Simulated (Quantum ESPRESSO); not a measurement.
# Bands by layer and vacuum level of the (110) face of bcc K (4-atom slab), part 2 of 2

Wanted: the bands by layer, the work function or ionisation potential, and valence spectra of the (110) face of bcc K (4-atom slab).

Quantum ESPRESSO 7.5; DFT, PBEsol, plane waves, ultrasoft GBRV pseudopotentials, scalar-relativistic.

So far, work function, upper face (eV): step 4 (planar potential and vacuum level) 2.42.

## Step 7: Other settings: self-consistent run: ecutrho = 480.0

This step: DFT, PBEsol, plane waves, ultrasoft GBRV pseudopotentials, scalar-relativistic; changed: ecutrho = 480.0 (Quantum ESPRESSO 7.5).

Some settings are changed to see whether the read-outs move.

scf.in

```
&control
  calculation = 'scf'
  prefix = 'pes'
  outdir = './tmp'
  pseudo_dir = './pp'
  tprnfor = .true.
/
&system
  ibrav = 0
  nat = 4
  ntyp = 1
  ecutwfc = 40.0
  ecutrho = 480.0
  occupations = 'smearing'
  nbnd = 34
  smearing = 'fd'
  degauss = 0.00367
/
&electrons
  conv_thr = 2.4e-08
  mixing_beta = 0.3
  electron_maxstep = 120
  mixing_mode = 'local-TF'
/
ATOMIC_SPECIES
K 39.0983 k_pbesol_v1.4.uspp.F.UPF
CELL_PARAMETERS angstrom
 4.524982670 0.000000000 0.000000000
 -6.033308710 4.266194380 0.000000000
 0.000000000 0.000000000 24.083898970
ATOMIC_POSITIONS crystal
K 0.999999700 1.000000000 0.730110120
K 0.999999800 0.500000000 0.576703360
K 0.999999700 1.000000000 0.423296620
K 0.999999800 0.500000000 0.269889860
K_POINTS automatic
14 14 1 0 0 0
```

Run with:

```console
OMP_NUM_THREADS=1 mpirun -n 4 pw.x -nk 4 -in scf.in > scf.out
```

Elapsed: 11 min, on 4 MPI ranks of Arm Neoverse V1, shared host.

This step gave:

```
free energy  : -3097.4168 eV
Fermi energy : 0.2863 eV
```

Against step 3 (now other density grid), the free energy moves by +0.1 meV an atom. The total energy is settled to 1 meV an atom between these two settings.

## Step 8: Other settings: planar potential: ecutrho = 480.0

pp.in

```
&inputpp
  prefix = 'pes'
  outdir = './tmp'
  filplot = 'v.dat'
  plot_num = 11
/
```

average.in

```
1
v.dat
1.0
400
3
3.779
```

Run with:

```console
OMP_NUM_THREADS=1 pp.x -in pp.in > pp.out
OMP_NUM_THREADS=1 average.x < average.in > average.out
```

Wall time 6.2 s (1 MPI rank).

Numbers from this step:

```
work function, upper face : 2.415 eV
work function, lower face : 2.415 eV
```

From the Fermi level. Table of planar mean, electrostatic potential by z:

z (Å), planar mean, electrostatic potential (eV) and a bar from the least value:
```
      0.0       2.41 ##############################
      0.5       2.41 ##############################
      1.0       2.41 ##############################
      1.5       2.41 ##############################
      2.0       2.41 ##############################
      2.5       2.39 ##############################
      3.0       2.37 ##############################
      3.5       2.30 ##############################
      4.0       2.16 #############################
      4.5       1.88 ############################
      5.0       1.34 ###########################
      5.5       0.24 ########################
      6.0      -3.34 #############
      6.5      -7.87 
      7.0      -3.12 ##############
      7.5       0.64 #########################
      8.0       1.72 ############################
      8.5       1.85 ############################
      9.0       1.17 ##########################
      9.5      -1.04 ####################
     10.0      -6.81 ###
     10.5      -5.59 #######
     11.0      -0.25 ######################
     11.5       1.41 ###########################
     12.0       1.88 ############################
     12.5       1.55 ###########################
     13.0       0.18 #######################
     13.5      -4.52 ##########
     14.0      -7.42 #
     14.5      -1.83 ##################
     15.0       0.96 ##########################
     15.5       1.80 ############################
     16.0       1.80 ############################
     16.5       0.92 ##########################
     17.0      -2.12 #################
     17.5      -7.65 #
     18.0      -4.40 ##########
     18.5      -0.07 #######################
     19.0       1.21 ##########################
     19.5       1.81 ############################
     20.0       2.13 #############################
     20.5       2.28 ##############################
     21.0       2.36 ##############################
     21.5       2.39 ##############################
     22.0       2.40 ##############################
     22.5       2.41 ##############################
     23.0       2.41 ##############################
     23.5       2.41 ##############################
     24.0       2.41 ##############################
```

## Step 9: Projected DOS and spectra: ecutrho = 480.0

projwfc.in

```
&projwfc
  prefix = 'pes'
  outdir = './tmp'
  filpdos = 'pes'
  ngauss = 0
  degauss = 0.01102
  DeltaE = 0.05
  Emin = -29.71
  Emax = 12.29
/
```

Run with:

```console
OMP_NUM_THREADS=1 mpirun -n 4 projwfc.x -in projwfc.in > projwfc.out
```

Wall time 4 s (4 MPI ranks); 16 s of CPU time.

Numbers from this step:

- share of occupied states in no projected shell: 0.0014 of the occupied states in the window
- DOS at the Fermi level: 3.323 states/eV/cell

Maxima picked by a test of local sharpness, so broad peaks and shoulders can be missing; peaks within 0.45 eV of a curve's cut are left out. Valence peaks, by row:

| photon energy (eV) | binding energy (eV) | height (% of the maximum within 13 eV) | main shell | its share (%) |
| --- | --- | --- | --- | --- |
| 21.2 | 0.3963 | 100 | K 4s | 76.96 |
| 100 | 15.65 | 2565 | K 3p | 99.97 |
| 100 | 0.3963 | 23.34 | K 4s | 55.62 |
| 150 | 15.65 | 2549 | K 3p | 99.97 |
| 150 | 0.3963 | 18.94 | K 4s | 50.52 |
| 1487 | 15.6 | 2515 | K 3p | 99.96 |
| 1487 | 0.4463 | 34.86 | K 4s | 75.27 |
| 5950 | 15.6 | 1970 | K 3p | 99.9 |
| 5950 | 0.5963 | 100 | K 4s | 93.44 |

Spectra as before, but with a recipe of its own (widths, and in some runs the light), which changes peak heights and what is resolved: Gaussian 0.35 eV, Lorentzian 0.2 eV plus 0.05 times the binding energy, linear light, analyser at 0°, emission 30° from the normal, Fermi edge at 300 K; some photon energies differ too.

Side by side:

```
                               quantity  this run  base run  difference
DOS at the Fermi level (states/eV/cell)    3.3226    3.3224      2.0e-4
```

## Step 10: Summary of results

| Quantity | Value |
| --- | --- |
| work function | 2.42 eV |

What this shows: The Fermi level of the (110) face of bcc K (4-atom slab) lies 2.42 eV below the vacuum. At 21.2 eV the valence spectrum has its highest listed peaks within 10.8 eV at 0.2 eV (K 4s) and 0.6 eV (K 4s). At 1486.7 eV the valence spectrum has its highest listed peaks within 13 eV at 0.2 eV (K 4s) and 0.6 eV (K 4s), and the deeper K 3p line at 15.6 eV is higher still (without the spin–orbit splitting that a measurement shows). The shell named is the one with most of the intensity, cross sections included, not always the one with most states there. Small or evenly spaced maxima in the DOS and spectra can be ripples of the k-mesh or the slab's few quantum-well levels. The slab's own atoms span 11.1 Å, so bulk bands appear as a few quantum-well levels, and states of the two faces can mix.

[Logs are printed without paths, hosts, clocks, repeated set-up lines and the standing remarks that a program may print on its own settings, such as how far it seeks lower states.]

[Hosts, paths, dates, database ids (printed as entryN), source tags and the programs' standing remarks are cut or masked in the printed files.]

[Maps of the electrostatic potential energy from the unnamed code leave out the sawtooth potential of an applied field or a dipole correction, so their vacuum need not be flat; work functions include it.]
